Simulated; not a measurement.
# Charge state 0 of Cu_i (6-fold void) in CuRhO2 (R-3m), part 3 of 3

How does the lattice of CuRhO2 (R-3m) respond to Cu_i (6-fold void) at charge 0, and which states lie at the filling edge? The model is a cell of 24 host atoms with 1 Cu put in.

Plane-wave PAW DFT, PBEsol; relaxation and single points of a defect supercell.

So far. Step 3 (Single point): Under PBEsol at the first k-point of a 2×2×2 shifted mesh, the highest filled state is spin up, spread over 9 of 25 atoms, and the lowest empty one, 0.22 eV above it, is spin down, spread over 15 of 25 atoms.

### 6. Single point on the relaxed structure

Level of this step: plane-wave PAW DFT, PBEsol; single point of a neutral defect supercell on the structure relaxed with PBEsol; PAW set soft_1.

The energy is taken again at a 2×2×2 shifted mesh, on the same structure.

q0_M1.s4/input.yaml reads:

```yaml
crystal:
  checkpoint: "../q0_M1.relax.run"
  host: checkpoint
basis:
  ecutwfc: 420
  xc_grid: 2
hamiltonian:
  xc: pbesol
  pseudopotentials: { kind: paw, paw: { folder: soft_1 }, xc_functional: pbe }
kpoints:
  mp_grid: { grid: [2, 2, 2], shift: [0.5, 0.5, 0.5] }
magnetization:
  spin_polarized: true
  initial_magnetization: 1
  spin_locking: { lock_magnetization: hard }
scf:
  occupations: { method: fermi_dirac, width: 0.01 }
  max_iter: 100
  convergence: { dr2_threshold: 0.01 }
output:
  forces: true
  eigenvalues: true
  charged_corrections:
    epsilon: [12.56, 12.56, 11.17]
    static_epsilon: [14.32, 14.32, 11.77]
    defect_position: [0.860123, 0.573415, 0.839261]
checkpoint:
  write: "../q0_M1.s4.run"
  compress: false
  write_wavefunctions: false
  write_every: 100000
```

Started as:

```bash
> dft run input.yaml --threads 8 --pin off --max-ram 15073MiB --backend cpu --events-out ev --progress --plain --runs-dir out
```

Numbers of over 12 decimals in the logs are rounded to 6 here.

Log:

```text
[...]
Warning: scf.convergence.dr2_threshold = 1e-2 eV is looser than this run's default, which is 1e-7 eV or tighter. The error in the forces grows as the threshold's square root, so leave the key out unless less accurate forces are enough
[...]
Crystal: 25 atoms, lattice volume = 276.439 Å³
Basis set: ecut = 420 eV, 5395 PW (Γ), exchange–correlation on 90×128×80 points (8 copies of the dense FFT grid, shifted against one another)
Bands: 185, of which v1, the nominal top of the filled ones, is band 154 counted from 1 (153 counted from 0)
Symmetry: 1 space group operations
[...]
k-points: 4 of 8 (time reversal used)
[...]
Starting moments: Σ|m| = 1 μB on 1 of 25 sites
[...]
--- Forces (eV/Å), atoms counted from 1 ---
  atom   1  Cu    -0.02057695     0.02538151    -0.00267818
  atom   2  Rh    -0.00144148     0.08943696     0.03465354
  [... 2 atoms left out ...]
  atom   5  Cu     0.04679100    -0.06249186     0.02800991
  atom   6  Rh    -0.03772069    -0.01364145    -0.05068759
  atom   7  O      0.01793239    -0.04855699    -0.00854654
  [... 1 atom left out ...]
  atom   9  Cu    -0.00156626     0.02428692     0.00752921
  [... 1 atom left out ...]
  atom  11  O      0.01674171    -0.00982134    -0.00258097
  [... 6 atoms left out ...]
  atom  18  Rh    -0.02853880     0.02648194     0.00790412
  [... 2 atoms left out ...]
  atom  21  Cu    -0.05675198     0.06129244     0.01686853
  atom  22  Rh    -0.00055328     0.05297060    -0.05874949
  atom  23  O      0.01538719    -0.01900609     0.11497080
  [... 1 atom left out ...]
  atom  25  Cu     0.00709893     0.00567799    -0.13731513
  max |Σ_I F_I| component: 4.01e-3 eV/Å
--- Band table (eV; the first three rows and the last of 8) ---
[...]
[... further k-points left out ...]
[key lines of the parts left out:]
SCF converged after 13 iterations
Magnetization: 1.0000 μB (154.0000 up, 153.0000 down)
Free energy (F): -90866.313787 eV
Fermi energy:    14.234088 (↑ 14.279509, ↓ 13.904522) eV
```

Wall time 5.3 s (8 threads of AMD EPYC 9B45 (Zen 5), shared host); peak memory 2.1 GiB.

Under PBEsol at a 2×2×2 shifted mesh the largest force component on this structure is 0.14 eV/Å, so it isn't at rest in these settings. Filled and empty levels lie 0.06 eV apart.

The largest moments in the atoms' spheres: Rh18 0.31, O8 0.05, Rh6 0.04, O7 0.03, Rh14 0.03, Rh22 0.03 μB.

### 7. Single point

The energy is taken again at a 2×2×2 shifted mesh, on the same structure.

q0_M1.s5/input.yaml, as its differences from q0_M1.s4/input.yaml of step 6:

```diff
@@ -18,3 +18,3 @@
   max_iter: 100
-  convergence: { dr2_threshold: 0.01 }
+  convergence: { dr2_threshold: 0.001 }
 output:
@@ -27,3 +27,3 @@
 checkpoint:
-  write: "../q0_M1.s4.run"
+  write: "../q0_M1.s5.run"
   compress: false
```

Log:

```text
[...]
Crystal: 25 atoms, lattice volume = 276.439 Å³
Basis set: ecut = 420 eV, 5395 PW (Γ), exchange–correlation on 90×128×80 points (8 copies of the dense FFT grid, shifted against one another)
Bands: 185, of which v1, the nominal top of the filled ones, is band 154 counted from 1 (153 counted from 0)
Symmetry: 1 space group operations
[...]
k-points: 4 of 8 (time reversal used)
[...]
Starting moments: Σ|m| = 1 μB on 1 of 25 sites
[...]
SCF iter   1: F=—  HF=-90885.820379 eV  |F-HF|=—  |Δ(HF+E_count)|=         —  Δρ=9.30e-2 (↑8.88e-2 ↓9.30e-2)  dr2=2.09e2  dr2_m=3.85e-1  M=1.000 μB ∫|m|=1.005 μB  β_m=0.30  ethr=3.10e-3  ⟨swp⟩=5.0  Hψ=4588  notcnv=0  defer=42
[...]
--- Forces (eV/Å), atoms counted from 1 ---
  atom   1  Cu    -0.02099880     0.02609068    -0.00270320
  atom   2  Rh    -0.00127452     0.08946660     0.03471734
  [... 2 atoms left out ...]
  atom   5  Cu     0.04630226    -0.06585665     0.02697202
  atom   6  Rh    -0.03791670    -0.01359374    -0.05071015
  atom   7  O      0.01805503    -0.04498391    -0.01043581
  [... 1 atom left out ...]
  atom   9  Cu    -0.00108595     0.02351969     0.00719976
  [... 1 atom left out ...]
  atom  11  O      0.01759689    -0.00922467    -0.00080642
  [... 6 atoms left out ...]
  atom  18  Rh    -0.02877214     0.02679238     0.00827770
  [... 2 atoms left out ...]
  atom  21  Cu    -0.05694688     0.06172867     0.01630493
  atom  22  Rh    -0.00035265     0.05307834    -0.05863535
  atom  23  O      0.01470093    -0.01944872     0.11346171
  [... 1 atom left out ...]
  atom  25  Cu     0.00694470     0.00402893    -0.13641730
  max |Σ_I F_I| component: 1.25e-3 eV/Å
--- Band table (eV; the first three rows and the last of 8) ---
[...]
[... further k-points left out ...]
[key lines of the parts left out:]
SCF converged after 14 iterations
Magnetization: 1.0000 μB (154.0000 up, 153.0000 down)
Free energy (F): -90866.313921 eV
Fermi energy:    14.234153 (↑ 14.279667, ↓ 13.904252) eV
```

Wall time 5.6 s (8 threads); peak memory 2.1 GiB.

Under PBEsol at a 2×2×2 shifted mesh the largest force component on this structure is 0.14 eV/Å, so it isn't at rest in these settings. Filled and empty levels lie 0.06 eV apart.

The largest moments in the atoms' spheres: Rh18 0.31, O8 0.05, Rh6 0.04, O7 0.03, Rh14 0.03, Rh22 0.03 μB.

### 8. A series in density cutoff ratio

q0_M1.s2/input.yaml, as its differences from q0_M1.s5/input.yaml of step 7:

```diff
@@ -6,2 +6,3 @@
   xc_grid: 2
+  ecutrho_ratio: 6
 hamiltonian:
@@ -18,3 +19,2 @@
   max_iter: 100
-  convergence: { dr2_threshold: 0.001 }
 output:
@@ -27,3 +27,3 @@
 checkpoint:
-  write: "../q0_M1.s5.run"
+  write: "../q0_M1.s2.run"
   compress: false
```

Single points on the same structure, on AMD EPYC 9B45 (Zen 5), shared host:

| setting | threads | energy less the last (eV) | largest force (eV/Å) | SCF cycles | time | peak memory (GiB) |
| --- | --- | --- | --- | --- | --- | --- |
| 6 | 8 | -0.0002 | 0.143 | 22 | 8.9 s | 2.3 |
| 9 | 8 | 0.0000 | 0.143 | 22 | 7.7 s | 2.4 |

From the caveats of place-levels on the PBEsol run of this state at a 2×2×2 shifted mesh, each cut to its opening words:

- charge 0 (1 μB): its alignment with the host at atomic sites is doubtful: the mean over the far sites moves by +0.0619 eV from their farther parts to their nearer, more than [...]

### 9. What came out

| Quantity | Value |
| --- | --- |
| charge | 0 |
| total moment | 1.00 μB, locked in the input |
| energy gained in the first finished relaxation of this state as set up | 3.56 eV, from the start as set up |
| largest displacement from the places given at the start | 1.04 Å |
| neighbours of Cu25 | O 2.07, O 2.23, Cu 2.24, Cu 2.25, Rh 2.58, Cu 2.59 Å |
| highest filled state at the first k-point | spin up, spread over 9 of 25 atoms |
| lowest empty state at the first k-point | 0.22 eV above it, spin down, spread over 15 of 25 atoms |
| largest moment in an atom's sphere | 0.31 μB on Rh18 |
| largest contact hyperfine coupling | 284 MHz (63Cu, Cu25) |
| largest moment in an atom's sphere | 0.31 μB on Rh18 |
| largest moment in an atom's sphere | 0.31 μB on Rh18 |
| largest moment in an atom's sphere | 0.31 μB on Rh18 |
| largest moment in an atom's sphere | 0.31 μB on Rh18 |

**Reading.** At charge 0 the cell relaxes by 3.56 eV from its start (a figure that depends in part on that start) in its first finished relaxation; after the last one (PBEsol) atoms stand up to 1.04 Å from the places given at the start; at the first k-point the highest filled state is spread over 9 of 25 atoms and the lowest empty one lies 0.22 eV above it. place-levels (PBEsol) holds charge 0 at 1 μB, and puts (+1/0) at 0.78 eV (no change of the lowest state) and (0/−1) at 0.74 eV (with band filling) (no change of the lowest state) above the valence top, with a gap of 0.65 eV. The energy fell by 3.558 eV from the randomly displaced start; against the sites as typed, Cu25 ends farthest off, by 1.04 Å, once the mean shift is taken out. Cu25 ends 1.03 Å from where it was put, so the defect's name tells the start alone. Under PBEsol at a 2×2×2 shifted mesh the largest force component on this structure is 0.14 eV/Å, so it isn't at rest in these settings. Limits: the images are only 5.9 Å apart; PBEsol makes the gap too small and tends to spread out bound carriers; spin–orbit coupling, which can matter with heavy atoms, is left out; force components of up to 0.14 eV/Å remain in a run at the final settings.

[Logs are printed without paths, hosts, clocks, repeated set-up lines and the standing remarks that a program may print on its own settings, such as how far it seeks lower states.]

[Hosts, paths, dates, database ids (printed as entryN), source tags and the programs' standing remarks are cut or masked in the printed files.]

[A defect's name tells the site on which it was built; relaxed atoms can leave that site.]

[For some hosts the program warned that the k-mesh of the response run may be too coarse for force constants and the static dielectric constant; such warnings are not shown here.]
